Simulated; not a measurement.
All by the program, PBE, independent particles, with spin-orbit coupling, without spin polarisation; meshes and broadenings differ.

Task: Order these by least direct gap, lowest first.
A. InGaSeS sheet (P3m1), 3.2 Å² an atom
B. MoSeS sheet (P3m1), 3.1 Å² an atom
C. Ga2SeS sheet (P3m1), 3.0 Å² an atom
D. ZrSeS sheet (P3m1), 4.0 Å² an atom

Result: D (1.14 eV), B (1.47 eV), A (1.71 eV), C (2.09 eV).

For reference: Ga2SeS sheet, least direct gap 2.09 eV, static polarisability 4.51 Å, strongest peak along the first axis at 4.66 eV; InGaSeS sheet, least direct gap 1.71 eV, static polarisability 4.67 Å, strongest peak along the first axis at 4.63 eV; ZrSeS sheet, least direct gap 1.14 eV, static polarisability 6.51 Å, strongest peak along the first axis at 5.43 eV; MoSeS sheet, least direct gap 1.47 eV, static polarisability 7.99 Å, strongest peak along the first axis at 2.91 eV.

Note: cells built here by substitution need not match a known phase.

Wall times in the study that this comes from, which may hold more runs than are used here (cutoff 420 eV), on shared hosts:

| run | level | formula | atoms | k-mesh | dense mesh | hardware | wall time |
| --- | --- | --- | --- | --- | --- | --- | --- |
| cell relaxation | PBE | Ga2SeS | 4 | 8×8×1 | – | 4 threads of AMD EPYC 9R45 (Zen 5) | 4.6 s |
| SCF and bands | PBE | Ga2SeS | 4 | 8×8×1 | – | 4 threads of AMD EPYC 9R45 (Zen 5) | 3.5 s |
| SCF and optical response | PBE, spin-orbit | Ga2SeS | 4 | 8×8×1 | 15×15×1 | 4 threads of AMD EPYC 9R45 (Zen 5) | 3.5 min |
| cell relaxation | PBE | InGaSeS | 4 | 8×8×1 | – | 4 threads of Intel Xeon Platinum 8488C (Sapphire Rapids) | 13 s |
| SCF and bands | PBE | InGaSeS | 4 | 8×8×1 | – | 4 threads of Intel Xeon Platinum 8488C (Sapphire Rapids) | 9.7 s |
| SCF and optical response | PBE, spin-orbit | InGaSeS | 4 | 8×8×1 | 15×15×1 | 4 threads of Intel Xeon Platinum 8488C (Sapphire Rapids) | 9 min |
| cell relaxation | PBE | ZrSeS | 3 | 9×9×1 | – | 4 threads of Intel Xeon Platinum 8259CL at 2.50GHz (Skylake/Cascade Lake) | 15 s |
| SCF and bands | PBE | ZrSeS | 3 | 8×8×1 | – | 4 threads of Intel Xeon Platinum 8259CL at 2.50GHz (Skylake/Cascade Lake) | 7.7 s |
| SCF and optical response | PBE, spin-orbit | ZrSeS | 3 | 8×8×1 | 15×15×1 | 4 threads of Intel Xeon Platinum 8259CL at 2.50GHz (Skylake/Cascade Lake) | 4.8 min |
| cell relaxation | PBE | MoSeS | 3 | 9×9×1 | – | 4 threads of Arm Neoverse V2 | 13 s |
| SCF and bands | PBE | MoSeS | 3 | 9×9×1 | – | 4 threads of Arm Neoverse V2 | 7.4 s |
| SCF and optical response | PBE, spin-orbit | MoSeS | 3 | 9×9×1 | 18×18×1 | 4 threads of Arm Neoverse V2 | 10 min |
